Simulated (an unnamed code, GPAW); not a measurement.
# Optical response of a layer of SiSe2 (model structure), part 2 of 2

A sheet has no bulk dielectric constant, so the results for SiSe2 (model structure) are given per area. The cell was made here by substitution or stacking, whether or not such a phase is known. The cell is first relaxed with the unnamed code.

GPAW 26.7.0; DFT, PBE, plane-wave PAW (GPAW data sets), scalar-relativistic, RPA, optical limit.

So far: The structure; Relaxation.

**3. Ground state**

The self-consistent density comes first; it also tells whether there is a gap, which decides the occupations and the need for a Drude term.

This step: DFT, PBE, plane-wave PAW (GPAW data sets), scalar-relativistic, ground state (GPAW 26.7.0).

The cell differs from the one that the last finished run ended in (c 29.505 → 19.056 Å).

gs.py

```python
from ase import Atoms
from ase.dft.bandgap import bandgap
from gpaw import GPAW, PW, FermiDirac

atoms = Atoms(['Se', 'Se', 'Si'],
              cell=[[3.509725555328, 0.000000002864, 0.000000000000],
                    [-1.754862780145, 3.039511489793, 0.000000000000],
                    [0.000000000000, 0.000000000000, 19.055728000000]],
              scaled_positions=[[0.333333333333, 0.666666666667, 0.424672191700],
                                [0.666666666667, 0.333333333333, 0.575327808300],
                                [0.000000000000, 1.000000000000, 0.500000000000]],
              pbc=[True, True, False])
atoms.calc = GPAW(mode=PW(500), xc='PBE', kpts={'size': (7, 7, 1), 'gamma': True},
                  occupations=FermiDirac(0.05), maxiter=150, txt='gs.txt')
print('energy (eV)', atoms.get_potential_energy())
print('Fermi level (eV)', atoms.calc.get_fermi_level())
print('valence electrons', atoms.calc.get_number_of_electrons())
print('gap (eV)', bandgap(atoms.calc, output=None)[0])
print('direct gap (eV)', bandgap(atoms.calc, direct=True, output=None)[0])
atoms.calc.write('gs.gpw')
```

Started as:

```bash
OMP_NUM_THREADS=1 python gs.py
```

Numbers of over 12 decimals in the logs are rounded to 6 here.

Output:

```text
__  _  _
 | _ |_)|_||  |
 |__||  | ||/\| - 26.7.0

Versions:
  Python: 3.12.14
  ASE:    3.29.0
  Numpy:  2.5.5
  Scipy:  1.18.1
  Libxc:  7.0.0

Input parameters:
  mode=PW(ecut=500.0),
  kpts=MonkhorstPack(size=(7, 7, 1), gamma=True),
  maxiter=150,
  occupations=Occupations(name='fermi-dirac', width=0.05, fixmagmom=False),
  xc=XC(name='PBE')

Diagonalizing LCAO Hamiltonian
Converting LCAO to pw mode

        Si      Se

            Se

Atoms  # Å, Bohr magnetons
|   | symbol |         x |        y |         z |    initial magnetic moments |
| 0 |     Se | -0.000000 | 2.026341 |  8.092438 | ( 0.0000,  0.0000,  0.0000) |
| 1 |     Se |  1.754863 | 1.013170 | 10.963290 | ( 0.0000,  0.0000,  0.0000) |
| 2 |     Si | -1.754863 | 3.039511 |  9.527864 | ( 0.0000,  0.0000,  0.0000) |

Unit cell  # Å
| periodic |         x |        y |         z |   lengths |     angles |
|      yes |  3.509726 | 0.000000 |  0.000000 |  3.509726 |  90.000000 |
|      yes | -1.754863 | 3.039511 |  0.000000 |  3.509726 |  90.000000 |
|       no |  0.000000 | 0.000000 | 19.055728 | 19.055728 | 120.000000 |

Number of symmetries: 12
Symmetry operations  # r_c * U_cc + t_c -> r_c
|    | kind |            matrix            |
|  0 |  σ   |  1, 1, 0,  0,-1, 0,  0, 0, 1 |
|  1 |  S6  |  1, 1, 0, -1, 0, 0,  0, 0,-1 |
|  2 |  E   |  1, 0, 0,  0, 1, 0,  0, 0, 1 |
|  3 |  C2  |  1, 0, 0, -1,-1, 0,  0, 0,-1 |
|  4 |  C2  |  0, 1, 0,  1, 0, 0,  0, 0,-1 |
|  5 |  C3  |  0, 1, 0, -1,-1, 0,  0, 0, 1 |
|  6 |  S6  |  0,-1, 0,  1, 1, 0,  0, 0,-1 |
|  7 |  σ   |  0,-1, 0, -1, 0, 0,  0, 0, 1 |
|  8 |  σ   | -1, 0, 0,  1, 1, 0,  0, 0, 1 |
|  9 |  i   | -1, 0, 0,  0,-1, 0,  0, 0,-1 |
| 10 |  C3  | -1,-1, 0,  1, 0, 0,  0, 0, 1 |
| 11 |  C2  | -1,-1, 0,  0, 1, 0,  0, 0,-1 |

BZ-sampling:
  Number of BZ points: 49
  Number of IBZ points: 8

  Monkhorst-Pack size: [7, 7, 1]
  Monkhorst-Pack shift: [0, 0, 0]

K-points  # in reciprocal-cell coordinates
|   |                                coordinates |     weight |
| 0 | (  0.00000000,   0.00000000,   0.00000000) | 0.02040816 |
| 1 | (  0.14285714,   0.00000000,   0.00000000) | 0.12244898 |
| 2 | (  0.28571429,  -0.14285714,   0.00000000) | 0.12244898 |
| 3 | (  0.28571429,   0.00000000,   0.00000000) | 0.12244898 |
| 4 | (  0.42857143,  -0.14285714,   0.00000000) | 0.24489796 |
| 5 | (  0.42857143,   0.00000000,   0.00000000) | 0.12244898 |
| 6 | (  0.42857143,   0.28571429,   0.00000000) | 0.12244898 |
| 7 | (  0.42857143,   0.42857143,   0.00000000) | 0.12244898 |

Plane wave coefficients: 5197
Cutoff: 500.0 eV

Spin-components: 1 (collinear spins)
Bands:           12
Projectors:      15
Spin-degeneracy: 2
Datatype:        complex128

Parallelization:
  kpt:    1
  domain: 1
  band:   1

Density:
  Valence electrons: 16.0
  Components: 1
  Grid points: [ 20  20 100]
  Charge: 0.0  # |e|

Potential:
  Grid points: [ 20  20 100]

species:
  Se:
    name:    Selenium
    id:
    Z:       34.0
    valence: 6
    core:    28
    charge:  0.0  # [|e|]
    compensation charges:
      type: gauss
      rc: 0.27  # [Å]
      lmax: 2
    cutoffs:
      filter: 1.77  # [Å]
      core: 2.67  # [Å]
    projectors
    | kind |    occ | energy [eV] | rcut [Å] |
    |   4s |  2.000 |     -17.277 |    0.847 |
    |   4p |  4.000 |      -6.512 |    1.005 |
    |    s |        |       9.935 |    0.847 |
    |    p |        |      20.699 |    1.005 |
    |    d |        |       0.000 |    0.847 |

    Using partial waves for Se as LCAO basis

  Si:
    name:    Silicon
    id:
    Z:       14.0
    valence: 4
    core:    10
    charge:  0.0  # [|e|]
    compensation charges:
      type: gauss
      rc: 0.33  # [Å]
      lmax: 2
    cutoffs:
      filter: 1.86  # [Å]
      core: 2.06  # [Å]
    projectors
    | kind |    occ | energy [eV] | rcut [Å] |
    |   3s |  2.000 |     -10.812 |    1.058 |
    |   3p |  2.000 |      -4.081 |    1.058 |
    |    s |        |      16.399 |    1.058 |
    |    p |        |      23.130 |    1.058 |
    |    d |        |       0.000 |    1.058 |

    Using partial waves for Si as LCAO basis

Reference energy: -140093.408511  # eV

eigensolver:
  PPCG
  Converge bands: occupied
  niter=2

density mixing:
  MSR1-Mixer
  Pratt-step length: 0.05
  Maximum mixing coefficient: 0.75
  Old densities: 10
  SVD Regularization: 0.005
  Good broyden scale: 1.0
  Trust region scale: 1.0
  Backstep threshold: 4.0
  History deletion threshold: 6.0
  Fourier metric: weight=20.0, sigma=0.015

occupation numbers:
  Fermi-Dirac:
    width: 0.0500  # eV

poisson solver:
  ecut: 4000.0  # eV

xc functional:
  name: PBE with 2 nearest neighbor stencil

convergence criteria:
- Maximum [total energy] change in last 3 cyles: 0.0005 eV / valence electron
- Maximum integral of absolute [dens]ity change: 0.0001 electrons / valence electron
- Maximum integral of absolute [eigenst]ate change: 4e-08 eV^2 / valence electron
maximum number of iterations: 150

SCF iterations
|iter     |      energy | eigst |  dens |
|iter:   1||  -13.406987 | -0.17 |       |
|iter:   2||  -13.408734 | -1.90 | -1.08 |
|iter:   3||  -13.351449 | -2.22 | -1.11 |
|iter:   4||  -13.354841 | -3.02 | -1.65 |
|iter:   5||  -13.355682c| -3.59 | -2.19 |
|iter:   6||  -13.355360c| -4.17 | -2.50 |
|iter:   7||  -13.355423c| -4.92 | -2.91 |
|iter:   8||  -13.355425c| -5.68 | -3.85 |
|iter:   9||  -13.355425c| -6.30 | -4.42c|
|iter:  10||  -13.355425c| -6.99 | -4.90c|
|iter:  11||  -13.355425c| -7.57c| -5.42c|

Converged in 11 steps
Energy contributions relative to reference atoms: (reference = -140093.408511)

Energy contributions:
  Kinetic:          17.364825
  Coulomb:         -15.558997
  Zero:             -0.075043
  External:          0.000000
  Xc:              -15.086017
  Entropy:          -0.000387
  Spinorbit:         0.000000
  ----------------------------
  Free energy:     -13.355619
  Extrapolated:    -13.355425

dipole moment: (-3.798910, -6.579905, 0.000128)  # |e|*Ang

Fermi level: -1.762
Eigenvalues  # (at kpt = [0.000, 0.000, 0.000])
| band index |      eig [eV] | occ [0-2] |
|          0 |       -16.962 |     2.000 |
|          1 |       -14.993 |     2.000 |
|          2 |        -8.026 |     2.000 |
|          3 |        -3.487 |     2.000 |
|          4 |        -2.588 |     2.000 |
|          5 |        -2.588 |     2.000 |
|          6 |        -2.399 |     2.000 |
|          7 |        -2.399 |     2.000 |
|          8 |         0.153 |     0.000 |
|          9 |         1.417 |     0.000 |
|         10 |         2.260 |     0.000 |
|         11 |         2.260 |     0.000 |

Gap: 0.611 eV
Transition (v -> c):
  (s=0, k=1, n=7, [0.14, 0.00, 0.00]) -> (s=0, k=5, n=8, [0.43, 0.00, 0.00])
Direct/indirect transitions are different
Direct gap: 1.177 eV
Transition at: (s=0, k=5, n=7, [0.43, 0.00, 0.00])
vacuum-level: 3.596  # V

--- standard output ---
energy (eV) -13.355425
Fermi level (eV) -1.761911
valence electrons 16.0
gap (eV) 0.611138
direct gap (eV) 1.176928
```

Numbers from this step:

- energy: -13.36 eV
- Fermi energy: -1.762 eV
- gap on the k-mesh: 0.6111 eV
- direct gap on the mesh: 1.177 eV
- electrons: 16

There is a gap, 0.61 eV on this mesh (points off the mesh can give less), so no carriers' term is needed.

**4. Bands for the response**

The response needs many more empty bands than the density does.

This step: DFT, PBE, plane-wave PAW (GPAW data sets), scalar-relativistic, bands at fixed density (GPAW 26.7.0).

nscf.py

```python
from ase.dft.bandgap import bandgap
from gpaw import GPAW, FermiDirac

calc = GPAW('gs.gpw').fixed_density(kpts={'size': (18, 18, 1), 'gamma': True}, nbands=50, convergence={'bands': 44},
                                    occupations=FermiDirac(0.001), txt='nscf.txt')
print('gap (eV)', bandgap(calc, output=None)[0])
print('direct gap (eV)', bandgap(calc, direct=True, output=None)[0])
print('top band over the Fermi level (eV)', min(calc.get_eigenvalues(kpt=k)[43] for k in range(len(calc.get_ibz_k_points()))) - calc.get_fermi_level())
calc.write('full.gpw', mode='all')
```

Started as:

```bash
OMP_NUM_THREADS=1 python nscf.py
```

Output:

```text
Diagonalizing LCAO Hamiltonian
Converting LCAO to pw mode
convergence criteria:
- Maximum integral of absolute [eigenst]ate change: 4e-08 eV^2 / valence electron
maximum number of iterations: 150

SCF iterations
|iter     |      energy | eigst |  dens |
|iter:   1||             | +3.69 |       |
|iter:   2||             | +2.28 |       |
|iter:   3||             | +1.25 |       |
|iter:   4||             | +0.15 |       |
|iter:   5||             | -0.88 |       |
|iter:   6||             | -1.75 |       |
|iter:   7||             | -2.61 |       |
|iter:   8||             | -3.34 |       |
|iter:   9||             | -4.06 |       |
|iter:  10||             | -4.63 |       |
|iter:  11||             | -5.10 |       |
|iter:  12||             | -5.47 |       |
|iter:  13||             | -5.79 |       |
|iter:  14||             | -6.04 |       |
|iter:  15||             | -6.36 |       |
|iter:  16||             | -6.69 |       |
|iter:  17||             | -7.03 |       |
|iter:  18||             | -7.40 |       |
|iter:  19||             | -7.74c|       |
SCF steps: 19
  __  _  _
 | _ |_)|_||  |
 |__||  | ||/\| - 26.7.0

Versions:
  Python: 3.12.14
  ASE:    3.29.0
  Numpy:  2.5.5
  Scipy:  1.18.1
  Libxc:  7.0.0

Input parameters:
  mode=PW(ecut=500.0),
  convergence={'bands': 44},
  gpts=array([ 20,  20, 100]),
  kpts=MonkhorstPack(size=(18, 18, 1), gamma=True),
  maxiter=150,
  nbands=50,
  occupations=Occupations(name='fermi-dirac', width=0.001, fixmagmom=False),
  parallel={},
  xc=XC(name='PBE')

--- standard output ---
gap (eV) 0.493257
direct gap (eV) 1.088465
top band over the Fermi level (eV) 18.250241
```

Read-outs, printed or worked out from the files:

* gap on the k-mesh: 0.4933 eV
* direct gap on the mesh: 1.088 eV

**5. Dielectric function, RPA**

Local fields let the induced charge screen the field inside the cell, which as a rule lowers ε, most along directions where the density is uneven.

This step: DFT, PBE, plane-wave PAW (GPAW data sets), scalar-relativistic, RPA, optical limit (GPAW 26.7.0).

df.py

```python
from gpaw.response.df import DielectricFunction

df = DielectricFunction('full.gpw', frequencies={'type': 'nonlinear', 'domega0': 0.03, 'omega2': 8},
                        ecut=60,
                        eta=0.2,
                        nbands=44,
                        truncation='2D',
                        txt='df.txt')
for direction in ['x', 'z']:
    df.get_polarizability(xc='RPA', direction=direction, filename=f'df_{direction}.csv')
```

Started as:

```bash
OMP_NUM_THREADS=1 python df.py
```

Output:

```text
Using integrator: PointIntegrator
NonLinearFrequencyDescriptor(from 0.000 to 36.497 eV, 422 points)
Nonperiodic BCs:  [False False  True]
Using integrator: PointIntegrator
NonLinearFrequencyDescriptor(from 0.000 to 36.497 eV, 422 points)
Nonperiodic BCs:  [False False  True]

Calculating chi0 body with:
    Ground state adapter containing:
    Number of spins: 1
    Number of kpoints: 324
    Number of irreducible kpoints: 37
    Number of completely occupied states: 8
    Number of partially occupied states: 8

    Linear response parametrization:
    q_c: [0.0, 0.0, 0.0]
    Number of frequency points: 422
    Planewave cutoff: 60.0
    Number of bands: 44
    Number of planewaves: 217
    Broadening (eta): 0.2

Integrating chi0 body.

Symmetries of q_c:
    Direct symmetries (Uq -> q): 12
    Indirect symmetries (TUq -> q): 0
In total 12 allowed symmetries.

37 groups of equivalent kpoints. 88.580247% reduction.

Integral kind: spectral function

Calculating chi0 optical extensions with:
    Ground state adapter containing:
    Number of spins: 1
    Number of kpoints: 324
    Number of irreducible kpoints: 37
    Number of completely occupied states: 8
    Number of partially occupied states: 8

    Linear response parametrization:
    Number of frequency points: 422
    Planewave cutoff: 60.0
    Number of bands: 44
    Number of planewaves: 217
    Broadening (eta): 0.2
Integrating chi0 head and wings.

Symmetries of q_c:
    Direct symmetries (Uq -> q): 12
    Indirect symmetries (TUq -> q): 0
In total 12 allowed symmetries.

37 groups of equivalent kpoints. 88.580247% reduction.

Integral kind: spectral function wings
```

This step gave:

* static polarisability along x: 4.487 Å

Some rows of df_x.csv (energy; Re and Im without local fields; Re and Im with them):

```text
0.000000, 5.107821, 0.000000, 4.487183, 0.000000
0.460735, 5.191634, 0.079047, 4.561624, 0.070639
0.943989, 5.504862, 0.247757, 4.842307, 0.228363
1.451455, 5.857146, 0.784274, 5.120504, 0.739589
1.984998, 6.118711, 1.334615, 5.271078, 1.212254
2.546682, 6.920760, 2.088436, 5.878021, 1.810265
3.138794, 7.539372, 3.978844, 6.299989, 3.280833
3.763875, 6.427667, 8.027503, 5.775790, 6.241204
4.424758, 1.869253, 7.339349, 1.939008, 6.406328
5.124608, 0.035818, 8.066763, 0.435968, 6.916323
5.866977, -1.322737, 6.134510, -0.595169, 4.851641
6.655862, -2.670947, 4.545723, -1.144531, 4.383878
7.495775, -1.991924, 2.683062, -2.089259, 2.958625
8.391833, -2.023265, 1.993628, -1.921843, 1.824023
9.349861, -1.950150, 1.358155, -1.689640, 1.323534
10.376517, -1.525835, 0.768860, -1.384534, 0.779711
11.479449, -1.191428, 0.675777, -1.057042, 0.658370
12.667487, -1.018497, 0.568109, -0.872656, 0.548777
13.950874, -0.889676, 0.470341, -0.720957, 0.440626
```

Sum at mesh points, not converged in k; values under the direct gap are tails of Lorentzian lines. Absorbance of the free sheet, E ∥ x against photon energy; read off at these points:

photon energy (eV), absorbance of the free sheet, E ∥ x (%) and a bar:
```
     0.00        0.0 
     0.50        0.0 
     1.00        0.2 
     1.50        0.8 #
     2.00        1.5 ##
     2.50        2.6 ####
     3.00        5.0 ########
     3.50        9.7 ################
     4.00       15.4 #########################
     4.50       14.9 ########################
     5.00       17.8 #############################
     5.22       18.5 ##############################
     5.50       14.8 ########################
     6.00       15.4 #########################
     6.50       14.7 ########################
     6.76       16.0 ##########################
     7.00       14.0 #######################
     7.50       12.3 ####################
     8.00       10.6 #################
     8.50        8.8 ##############
     9.00        8.2 #############
     9.50        7.2 ############
    10.00        5.6 #########
    10.50        4.7 ########
    11.00        4.7 ########
    11.50        4.5 #######
    12.00        4.5 #######
    12.50        4.3 #######
    13.00        4.2 #######
    13.50        3.8 ######
    14.00        3.8 ######
    14.50        3.9 ######
```

Sum at mesh points, not converged in k; values under the direct gap are tails of Lorentzian lines. The Im polarisability per area by photon energy; read off at these points:

```
photon energy (eV)  E ∥ x (Å)  E ∥ z (Å)
              0.00          0          0
              0.50     0.0781     3.3e-4
              1.00      0.268     6.7e-4
              1.50      0.797    0.00108
              2.00       1.22    0.00159
              2.50       1.68    0.00221
              3.00       2.79    0.00328
              3.50       4.84    0.00580
              4.00       7.25     0.0101
              4.50       6.16     0.0123
              5.00       6.86     0.0132
              5.17       6.96     0.0167
              5.50       5.01     0.0302
              6.00       4.79     0.0441
              6.50       4.19     0.0516
              7.00       3.69     0.0603
              7.50       2.95     0.0662
              8.00       2.34     0.0819
              8.50       1.78      0.108
              9.00       1.57      0.109
              9.50       1.28      0.101
             10.00      0.943      0.104
             10.50      0.738      0.129
             11.00      0.706      0.164
             11.50      0.650      0.148
             12.00      0.623      0.147
             12.50      0.571      0.156
             13.00      0.531      0.176
             13.50      0.457      0.189
             14.00      0.443      0.187
             14.50      0.439      0.199
```

The absorbance of the free sheet, E ∥ x has its highest peak at 5.22 eV. 

**6. Summary of results**

```
static polarisability along x : 4.49 Å
```

In words: At this level (PBE, RPA) the SiSe2 sheet has a static in-plane polarisability of 4.49 Å and absorbs 2.1 % of green light at normal incidence. On the mesh the gap is 0.49 eV and the least direct gap 1.09 eV, so on this mesh the band edges lie at different points. Excitons and phonon-assisted transitions are missing; PBE gaps are as a rule too small, which pulls the onset down and the polarisability up. GPAW gives the polarisability directly, with the Coulomb interaction cut off across the sheet. The sum runs over mesh points 0.11 Å⁻¹ apart with no interpolation, so peaks are partly noise of the mesh; over so small a direct gap single mesh points weigh heavily, so ε∞, n and their changes from run to run can be far off.

[Machine, clock and banner lines and Python warnings are left out of the logs.]

[Logs are printed without paths, hosts, clocks, repeated set-up lines and the standing remarks that a program may print on its own settings, such as how far it seeks lower states.]

[Hosts, paths, dates, database ids (printed as entryN), source tags and the programs' standing remarks are cut or masked in the printed files.]
